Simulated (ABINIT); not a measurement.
# Te2Mo (P6_3/mmc): G0W0 in ABINIT against the bands in the self-energy

Wanted: the cheapest bands in the self-energy that holds the gap of Te2Mo (P6_3/mmc).

Method: PBE and many-body steps on it, plane waves, in ABINIT 10.8.3.

This is a report of a sequence of runs, with most program output left out.

## 1. Set-up

The structure is hexagonal, space group P6_3/mmc (No. 194). The conventional cell has a = 3.518 Å, b = 3.518 Å, c = 13.974 Å, α = 90.00°, β = 90.00°, γ = 120.00°. Nearest to Te lie 3 Mo at 2.72 Å. Nearest to Mo lie 6 Te at 2.72 Å. Farther neighbours and most contacts between anions are not listed.

Structure file:

```cif
data_structure
_symmetry_space_group_name_H-M 'P6_3/mmc'
_symmetry_Int_Tables_number 194
_cell_length_a 3.5182
_cell_length_b 3.5182
_cell_length_c 13.9736
_cell_angle_alpha 90.000
_cell_angle_beta 90.000
_cell_angle_gamma 120.000
_cell_volume 149.79
loop_
_atom_site_label
_atom_site_type_symbol
_atom_site_symmetry_multiplicity
_atom_site_Wyckoff_symbol
_atom_site_fract_x
_atom_site_fract_y
_atom_site_fract_z
_atom_site_occupancy
Te1 Te 4 f 0.33333 0.66667 0.62100 1
Mo1 Mo 2 c 0.33333 0.66667 0.25000 1
```

The cell and positions come from the Crystallography Open Database and are kept as given unless a step says otherwise. Spin-orbit coupling is left out unless a step names it.

## 2. Screening, 3×3×1 mesh, 386 bands, screening to 176.9 eV

This step: ABINIT 10.8.3; RPA screening on PBE, plane waves, norm-conserving pseudopotentials.

The RPA dielectric matrix is built and inverted for each q.

The input, run.abi:

```
acell 3*1.0 Angstrom
rprim 
  3.518200000003 -0.000000000001 0.000000000000
  -1.759100000001 3.046850575598 0.000000000000
  0.000000000000 0.000000000000 13.973600000000
ntypat 2
znucl 52 42
natom 6
typat 1 1 1 1 2 2
xred 
  0.333333333333 0.666666666667 0.621000000000
  0.666666666667 0.333333333333 0.121000000000
  0.333333333333 0.666666666667 0.879000000000
  0.666666666667 0.333333333333 0.379000000000
  0.333333333333 0.666666666667 0.250000000000
  0.666666666667 0.333333333333 0.750000000000
pp_dirpath "pseudos"
pseudos "Te.upf, Mo.upf"
ecut 36
ngkpt 3 3 1
nshiftk 1
shiftk 0 0 0
kptopt 1
chksymbreak 0
istwfk *1
occopt 1
irdwfk 1
optdriver 3
nband 386
ecuteps 6.5
inclvkb 2
awtr 1
symchi 1
indata_prefix "in"
outdata_prefix "out"
tmpdata_prefix "tmp"
```

Command:

```bash
OMP_NUM_THREADS=1 mpirun -n 8 abinit run.abi > log
```

Wall time 4.4 min (8 MPI ranks of Intel Xeon Platinum 8488C (Sapphire Rapids), shared host); peak memory 3.8 GiB; 35 min of CPU time.

This step gave:

| Item | Value |
| --- | --- |
| ε∞ with local fields, on this mesh, along the program's q direction | 20.28 |
| the same without local fields | 23.12 |
| plasma frequency | 29.10 eV |
| plane waves in the screening matrix | 811 |

Local fields lower ε∞ by 12 %. On a Γ-centred mesh this coarse the value itself is usually too large, while a short band sum pulls it down.

## 3. 54 bands

This step: G0W0 on PBE, plane waves, norm-conserving pseudopotentials.

run.abi, as its differences from that of step 2:

```diff
@@ -27,8 +27,17 @@
 irdwfk 1
-optdriver 3
-nband 386
+optdriver 4
+nband 54
+gwcalctyp 0
+ecutsigx 36
+symsigma 1
+nkptgw 2
+kptgw 
+  0.0000000000 0.0000000000 0.0000000000
+  0.3333333333 0.3333333333 0.0000000000
+bdgw 
+  45 48
+  45 48
 ecuteps 6.5
-inclvkb 2
-awtr 1
-symchi 1
+irdscr 1
+ppmodel 1
 indata_prefix "in"
```

Wall time 19 s (8 MPI ranks); peak memory 2.3 GiB.

Numbers from this step:

* G0W0 gap on the points computed: 1.577 eV
* starting gap on the mesh: 0.9565 eV
* k of the valence top: 0, 0, 0
* k of the conduction bottom: 0.3333, 0.3333, 0
* Z at the valence top: 0.802
* Z at the conduction bottom: 0.794
* least direct G0W0 gap on the computed points: 1.682 eV

## 4. 56 bands

run.abi, as its differences from that of step 3:

```diff
@@ -28,3 +28,3 @@
 optdriver 4
-nband 54
+nband 56
 gwcalctyp 0
```

Wall time 19 s (8 MPI ranks); peak memory 2.5 GiB; 2.5 min of CPU time.

Numbers from this step:

```yaml
g0w0_gap_on_the_points_computed: 1.502 eV
starting_gap_on_the_mesh: 0.9565 eV
k_of_the_valence_top: 0, 0, 0
k_of_the_conduction_bottom: 0.3333, 0.3333, 0
z_at_the_valence_top: 0.799
z_at_the_conduction_bottom: 0.789
least_direct_g0w0_gap_on_the_computed_points: 1.627 eV
```

## 5. 76 bands

run.abi, as its differences from that of step 4:

```diff
@@ -28,3 +28,3 @@
 optdriver 4
-nband 56
+nband 76
 gwcalctyp 0
```

Run time: 26 s. Hardware: 8 MPI ranks; peak memory 2.4 GiB; 3.4 min of CPU time.

This step gave:

```
G0W0 gap on the points computed              : 1.551 eV
starting gap on the mesh                     : 0.9565 eV
k of the valence top                         : 0, 0, 0
k of the conduction bottom                   : 0.3333, 0.3333, 0
Z at the valence top                         : 0.786
Z at the conduction bottom                   : 0.777
least direct G0W0 gap on the computed points : 1.618 eV
```

## 6. 132 bands

The self-energy is evaluated for the states that the input lists, and the levels follow from it, in one-shot runs by the linearised quasiparticle equation.

run.abi, as its differences from that of step 5:

```diff
@@ -28,3 +28,3 @@
 optdriver 4
-nband 76
+nband 132
 gwcalctyp 0
```

The job ended after 38 s (8 MPI ranks; peak memory 2.6 GiB).

This step gave:

- G0W0 gap on the points computed: 1.555 eV
- starting gap on the mesh: 0.9565 eV
- k of the valence top: 0, 0, 0
- k of the conduction bottom: 0.3333, 0.3333, 0
- least direct G0W0 gap on the computed points: 1.582 eV

The gap on the mesh goes from 0.96 eV to 1.56 eV, a correction of +0.60 eV.

## 7. 245 bands

run.abi, as its differences from that of step 6:

```diff
@@ -28,3 +28,3 @@
 optdriver 4
-nband 132
+nband 245
 gwcalctyp 0
```

Run time: 53 s. Hardware: 8 MPI ranks; peak memory 2.9 GiB.

Numbers from this step:

| Item | Value |
| --- | --- |
| G0W0 gap on the points computed | 1.521 eV |
| starting gap on the mesh | 0.9565 eV |
| k of the valence top | 0.3333, 0.3333, 0 |
| k of the conduction bottom | 0.3333, 0.3333, 0 |
| least direct G0W0 gap on the computed points | 1.521 eV |

Against the run before, the gap moves by −0.034 eV.

## 8. 386 bands

run.abi, as its differences from that of step 7:

```diff
@@ -28,3 +28,3 @@
 optdriver 4
-nband 245
+nband 386
 gwcalctyp 0
```

Run time: 81 s. Hardware: 8 MPI ranks; peak memory 3.4 GiB; 11 min of CPU time.

This step gave:

```
G0W0 gap on the points computed              : 1.502 eV
starting gap on the mesh                     : 0.9565 eV
k of the valence top                         : 0, 0, 0
k of the conduction bottom                   : 0.3333, 0.3333, 0
least direct G0W0 gap on the computed points : 1.502 eV
```

Against the run before, the gap moves by −0.019 eV.

## 9. Side by side

Times are wall times on 8 MPI ranks of Intel Xeon Platinum 8488C (Sapphire Rapids), shared host, good to a factor of about two. A run's time includes the screening step that it read.

```
      run   mesh  bands  screening cutoff (eV)  DFT gap (eV)  gap on the mesh (eV)  direct (eV)  ε∞ used     time
 54 bands  3×3×1     54                  176.9         0.956                 1.577        1.682    20.28  4.7 min
 56 bands  3×3×1     56                  176.9         0.956                 1.502        1.627    20.28  4.7 min
 76 bands  3×3×1     76                  176.9         0.956                 1.551        1.618    20.28  4.8 min
132 bands  3×3×1    132                  176.9         0.956                 1.555        1.582    20.28    5 min
245 bands  3×3×1    245                  176.9         0.956                 1.521        1.521    20.28  5.3 min
386 bands  3×3×1    386                  176.9         0.956                 1.502        1.502    20.28  5.7 min
```

## 10. Results

```yaml
54_bands: 1.577 eV
56_bands: 1.502 eV
76_bands: 1.551 eV
132_bands: 1.555 eV
245_bands: 1.521 eV
386_bands: 1.502 eV
known_limits: not at the basis limit; exchange with frozen shells missing; no spin-orbit coupling; coarse k mesh
```

**Reading.** The setting moved: bands in the self-energy. From 54 bands to 386 bands the gap moves by −0.08 eV. The last step still moves it by −0.019 eV. Bands and screening cutoff are coupled, so a series along one setting does not show full convergence. Bands and cutoff are finite, so the gap is not at the basis limit. The miss can reach some tenths of an eV and take either sign; the mesh is an error of its own. In the G0W0 runs levels were corrected at 2 k points alone, so a gap called «on the mesh» is the least over those, and an edge elsewhere would be missed. The 3×3×1 mesh is coarse for this cell, which bears on the long-range parts of exchange and screening. The norm-conserving file of at least one element keeps a d shell over frozen s and p shells of the same row. Exchange with those shells is missing from the self-energy, an error of 0.3 to 0.9 eV in cases checked, whose sign depends on which edge lies on those atoms. The many-body steps are scalar-relativistic: spin-orbit coupling is not in them.

[Paths, hosts, dates, memory and timing lines, banners, echoed tables and standing remarks are left out of the program output.]

[Logs are printed without paths, hosts, clocks, repeated set-up lines and the standing remarks that a program may print on its own settings, such as how far it seeks lower states.]

[Runs of the session that timed out or met a known fault of the program may be left out.]

[Hosts, paths, dates, database ids (printed as entryN), source tags and the programs' standing remarks are cut or masked in the printed files.]

[G0W0 gaps are taken among the corrected bands and points alone; a level outside them can change the order at an edge.]

[Where the unnamed code stands beside ABINIT at settings called matched, ABINIT's density can come from a denser mesh and the files from another edition; pairs whose starting gaps differed by over 0.03 eV were left out, so agreement reads better than it is.]
